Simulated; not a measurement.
**Collinear magnetic orders of CoO**

Does CoO prefer parallel or opposed moments?

Calculated with an electronic-structure code; PBE with U = 3.5 eV on Co d; plane-wave spin-polarised DFT, collinear, default PAW files, self-consistent single point.

This is a report of a sequence of runs, with most program output left out.

In doubt: couplings from runs with rigid moments are approximate, which bears on exchange couplings and what follows from them.

## Step 1: The starting structure

It takes space group Fm-3m (No. 225, cubic). Conventional cell: a = 4.263 Å, b = 4.263 Å, c = 4.263 Å, α = 90.00°, β = 90.00°, γ = 90.00°. Nearest to Co lie 6 O at 2.13 Å. O has 6 Co at 2.13 Å nearest. Farther neighbours and most contacts between anions are not listed.

## Step 2: Order 1, typed as ferro +

The density is converged from the given moments; the state reached depends on that start.

All moments start parallel, the simplest order.

Input file input.yaml:

```yaml
crystal:
  lattice:
    - [0.0, 2.1315, 2.1315]
    - [2.1315, 0.0, 2.1315]
    - [2.1315, 2.1315, 0.0]
  atoms:
    - { symbol: Co, position: [0.0, 0.0, 0.0], spin: 3.0 }
    - { symbol: O, position: [0.5, 0.5, 0.5] }
magnetization:
  spin_polarized: true
kpoints:
  mp_grid: { grid: [10, 10, 10] }
hamiltonian:
  xc: pbe
  hubbard: { sites: [{ species: Co, l: d, u_eff: 3.5 }] }
scf:
  occupations: { method: fermi_dirac, width: 0.05 }
checkpoint:
  write: ground.run
  compress: false
  write_wavefunctions: false
  write_every: 100000
```

The run is started by

```console
$ dft run input.yaml --threads 2 --pin off --max-ram 5120MiB --backend cpu --events-out ev --progress --plain --runs-dir out
```

Wall time 15 s (2 threads of Intel Xeon 6975P-C (Granite Rapids), shared host); peak memory 0.8 GiB; 27 s of CPU time.

Site moment by atom:

```
atom  site moment (μB)
 Co1              2.60
  O2              0.23
```

The run ends ferromagnetic, with moments up to 2.60 μB.

## Step 3: Order 2, typed as antiferro q=(0,1/2,1/2) +−

Wavevectors q are in fractions of the reciprocal vectors of the first cell as typed.

Opposed moments come next; the k mesh has the same density, so that energies compare.

The shells start from the occupation matrices of the lowest run so far, in the hope that the orders share one orbital state.

This order needs a doubled cell of 4 atoms.

Input file input.yaml:

```yaml
crystal:
  lattice:
    - [0.0, 2.1315, 2.1315]
    - [4.263, 0.0, 4.263]
    - [4.263, 2.1315, 2.1315]
  atoms:
    - { symbol: Co, position: [0.0, 0.0, 0.0], spin: 3.0 }
    - { symbol: Co, position: [0.0, 0.5, 0.0], spin: -3.0 }
    - { symbol: O, position: [0.5, 0.0, 0.5] }
    - { symbol: O, position: [0.5, 0.5, 0.5] }
magnetization:
  spin_polarized: true
kpoints:
  mp_grid: { grid: [10, 5, 10] }
hamiltonian:
  xc: pbe
  hubbard:
    occupation_matrices:
      a0_more:
        matrix:
          - [0.9964, 0.0, 0.0, 0.0, 0.0]
          - [0.0, 0.998, 0.0, 0.0, 0.0]
          - [0.0, 0.0, 0.998, 0.0, 0.0]
          - [0.0, 0.0, 0.0, 0.9964, 0.0]
          - [0.0, 0.0, 0.0, 0.0, 0.998]
      a0_less:
        matrix:
          - [0.1641, -0.0692, -0.0692, 0.0, -0.1384]
          - [-0.0692, 0.6534, -0.3013, -0.1199, 0.3013]
          - [-0.0692, -0.3013, 0.6534, 0.1199, 0.3013]
          - [0.0, -0.1199, 0.1199, 0.1641, 0.0]
          - [-0.1384, 0.3013, 0.3013, 0.0, 0.6534]
    sites:
      - { site: 0, l: d, u_eff: 3.5, starting_ns: [{ spin: up, occupation_matrix: a0_more }, { spin: down, occupation_matrix: a0_less }] }
      - { site: 1, l: d, u_eff: 3.5, starting_ns: [{ spin: up, occupation_matrix: a0_less }, { spin: down, occupation_matrix: a0_more }] }
scf:
  occupations: { method: fermi_dirac, width: 0.05 }
  lower_state_search: "off"
checkpoint:
  write: ground.run
  compress: false
  write_wavefunctions: false
  write_every: 100000
```

Elapsed: 5.8 s, on 2 threads; peak memory 0.73 GiB; 11 s of CPU time.

Site moment by atom:

```
atom  site moment (μB)
 Co1              2.60
 Co2             -2.60
  O3             -0.08
  O4              0.08
```

The run ends antiferromagnetic, with moments up to 2.60 μB, 7.65 meV an atom above the first run in free energy.

## Step 4: Start 3: antiferro q=(0,0,1/2) +−

The shells start from the occupation matrices of the lowest run so far, in the hope that the orders share one orbital state.

The cell is doubled to 4 atoms to hold this order.

This run holds the same structure in another cell (b 6.029 → 3.014 Å, c 5.221 → 6.029 Å, α 30.0 → 60.0°, β 54.7 → 60.0°).

input.yaml: that of step 3 with these lines changed.

```diff
@@ -3,9 +3,9 @@
     - [0.0, 2.1315, 2.1315]
-    - [4.263, 0.0, 4.263]
-    - [4.263, 2.1315, 2.1315]
+    - [2.1315, 0.0, 2.1315]
+    - [4.263, 4.263, 0.0]
   atoms:
     - { symbol: Co, position: [0.0, 0.0, 0.0], spin: 3.0 }
-    - { symbol: Co, position: [0.0, 0.5, 0.0], spin: -3.0 }
-    - { symbol: O, position: [0.5, 0.0, 0.5] }
-    - { symbol: O, position: [0.5, 0.5, 0.5] }
+    - { symbol: Co, position: [0.0, 0.0, 0.5], spin: -3.0 }
+    - { symbol: O, position: [0.5, 0.5, 0.25] }
+    - { symbol: O, position: [0.5, 0.5, 0.75] }
 magnetization:
@@ -13,3 +13,3 @@
 kpoints:
-  mp_grid: { grid: [10, 5, 10] }
+  mp_grid: { grid: [10, 10, 5] }
 hamiltonian:
```

Elapsed: 8 s, on 2 threads; peak memory 0.6 GiB; 15 s of CPU time.

Site moment by atom:

```
atom  site moment (μB)
 Co1              2.54
 Co2             -2.54
  O3              0.00
  O4              0.00
```

The run ends antiferromagnetic, with moments up to 2.54 μB, 42.6 meV an atom below the first run in free energy.

## Step 5: Run 4 (ferro +)

The same order again, its shells started from the orbital state of the lowest run.

Input file input.yaml:

```yaml
crystal:
  lattice:
    - [0.0, 2.1315, 2.1315]
    - [2.1315, 0.0, 2.1315]
    - [2.1315, 2.1315, 0.0]
  atoms:
    - { symbol: Co, position: [0.0, 0.0, 0.0], spin: 3.0 }
    - { symbol: O, position: [0.5, 0.5, 0.5] }
magnetization:
  spin_polarized: true
kpoints:
  mp_grid: { grid: [10, 10, 10] }
hamiltonian:
  xc: pbe
  hubbard:
    occupation_matrices:
      a0_more:
        matrix:
          - [0.9922, 0.0, 0.0, 0.0, -0.0002]
          - [0.0, 0.9974, 0.0003, 0.0003, -0.0003]
          - [0.0, 0.0003, 0.9974, -0.0003, -0.0003]
          - [0.0, 0.0003, -0.0003, 0.9922, 0.0]
          - [-0.0002, -0.0003, -0.0003, 0.0, 0.9972]
      a0_less:
        matrix:
          - [0.1788, -0.0669, -0.0669, 0.0, -0.1279]
          - [-0.0669, 0.6657, -0.2944, -0.1144, 0.3089]
          - [-0.0669, -0.2944, 0.6657, 0.1144, 0.3089]
          - [0.0, -0.1144, 0.1144, 0.1813, 0.0]
          - [-0.1279, 0.3089, 0.3089, 0.0, 0.6372]
    sites:
      - { site: 0, l: d, u_eff: 3.5, starting_ns: [{ spin: up, occupation_matrix: a0_more }, { spin: down, occupation_matrix: a0_less }] }
scf:
  occupations: { method: fermi_dirac, width: 0.05 }
  lower_state_search: "off"
checkpoint:
  write: ground.run
  compress: false
  write_wavefunctions: false
  write_every: 100000
```

Run time: 4.7 s. Hardware: 2 threads; peak memory 0.47 GiB.

The run ends ferromagnetic, with moments up to 2.60 μB.

It ends on the same state as the earlier run of this order.

## Step 6: Start 5: antiferro q=(0,1/2,1/2) +−

The same order again, its shells started from the orbital state of the lowest run.

input.yaml: that of step 5 with these lines changed.

```diff
@@ -3,6 +3,8 @@
     - [0.0, 2.1315, 2.1315]
-    - [2.1315, 0.0, 2.1315]
-    - [2.1315, 2.1315, 0.0]
+    - [4.263, 0.0, 4.263]
+    - [4.263, 2.1315, 2.1315]
   atoms:
     - { symbol: Co, position: [0.0, 0.0, 0.0], spin: 3.0 }
+    - { symbol: Co, position: [0.0, 0.5, 0.0], spin: -3.0 }
+    - { symbol: O, position: [0.5, 0.0, 0.5] }
     - { symbol: O, position: [0.5, 0.5, 0.5] }
@@ -11,3 +13,3 @@
 kpoints:
-  mp_grid: { grid: [10, 10, 10] }
+  mp_grid: { grid: [10, 5, 10] }
 hamiltonian:
@@ -32,2 +34,3 @@
       - { site: 0, l: d, u_eff: 3.5, starting_ns: [{ spin: up, occupation_matrix: a0_more }, { spin: down, occupation_matrix: a0_less }] }
+      - { site: 1, l: d, u_eff: 3.5, starting_ns: [{ spin: up, occupation_matrix: a0_less }, { spin: down, occupation_matrix: a0_more }] }
 scf:
```

Elapsed: 8.3 s, on 2 threads; peak memory 0.73 GiB.

The run ends antiferromagnetic, with moments up to 2.60 μB, 7.65 meV an atom above the first run in free energy.

It ends on the same state as the earlier run of this order.

## Step 7: Ranking

Lowest of the starts tried; no proof of the ground state. Ranking, by row:

```csv
typed order,final state,order kept,energy over the lowest (meV an atom),energy (meV a magnetic atom),largest moment (μB),net moment (μB a cell),atoms
"antiferro q=(0,0,1/2) +-",antiferromagnetic,yes,0,0,2.539,0,4
ferro +,ferromagnetic,yes,42.62,85.25,2.604,3,2
"antiferro q=(0,1/2,1/2) +-",antiferromagnetic,yes,50.28,100.6,2.596,0,4
```

## Step 8: Against a Heisenberg model

Couplings from a run on the lowest state (rigid moments), the nearest shells, then any above a tenth of the largest J:

| pair | distance (Å) | mean J (meV) | range within the shell (meV) |
| --- | --- | --- | --- |
| Co–Co | 3.01 | 0.208 | 1.3 |
| Co–Co | 4.26 | -7.79 | 0.12 |
| Co–Co | 5.22 | -0.0112 | 0.038 |
| Co–Co | 6.03 | -0.128 | 0.015 |
| Co–Co | 6.74 | -0.0452 | 0.041 |
| Co–Co | 7.38 | -0.00228 | 0 |
| Co–Co | 7.98 | -0.00157 | 0 |
| Co–Co | 8.53 | 0.0807 | 0 |

With E = −Σ J e·e over ordered pairs, summed pair by pair out to 9.04 Å, the orders cost (meV a magnetic atom):

```csv
typed order,self-consistent,from the couplings
"antiferro q=(0,0,1/2) +-",0.0,0.0
ferro +,85.2,90.5
"antiferro q=(0,1/2,1/2) +-",100.6,92.0
```

## Step 9: Results

```yaml
lowest_state_found: antiferromagnetic (typed antiferro q=(0,0,1/2) +−)
largest_site_moment_in_that_state: 2.54 μB
net_moment_a_cell_in_that_state: 0 μB
next_state: ferromagnetic, 85.2 meV a magnetic atom higher
```

What this shows: Of the runs that finished, the antiferromagnetic state from the start «antiferro q=(0,0,1/2) +−» lies lowest, with moments up to 2.54 μB, 85 meV a magnetic atom below the next, a ferromagnetic state. The moments on Co change by no more than 3 % between the orders, so they keep their size. A coupling run on the lowest state with moments reads a negative rotation (-18 meV a cell at q = (-0.50, -0.50, 0.00) of its cell, a point of a coarse mesh), so another order, collinear or not, may lie lower; for orders in the ranking the self-consistent energies outweigh this reading. The couplings rank the orders as the self-consistent runs do; the largest miss is 8.59 meV, on an order at 101 meV.

Caveats: Only 3 distinct collinear end states were compared; further patterns, canted and longer-period orders are not in the ranking. The cell is a database entry; whether it is the phase that this substance takes at low temperature was not checked, so the results belong to this structure alone. The program's own search for lower states was off in the run that this rests on.

[Logs and program files are shortened in this print: banners, set-up blocks, solver, clock and traceback lines can be left out without a mark of their own.]

[Logs are printed without paths, hosts, clocks, repeated set-up lines and the standing remarks that a program may print on its own settings, such as how far it seeks lower states.]

[Hosts, paths, dates, database ids (printed as entryN), source tags and the programs' standing remarks are cut or masked in the printed files.]

[Where a cell is said to come from a database of computed structures, the database is the Materials Project.]
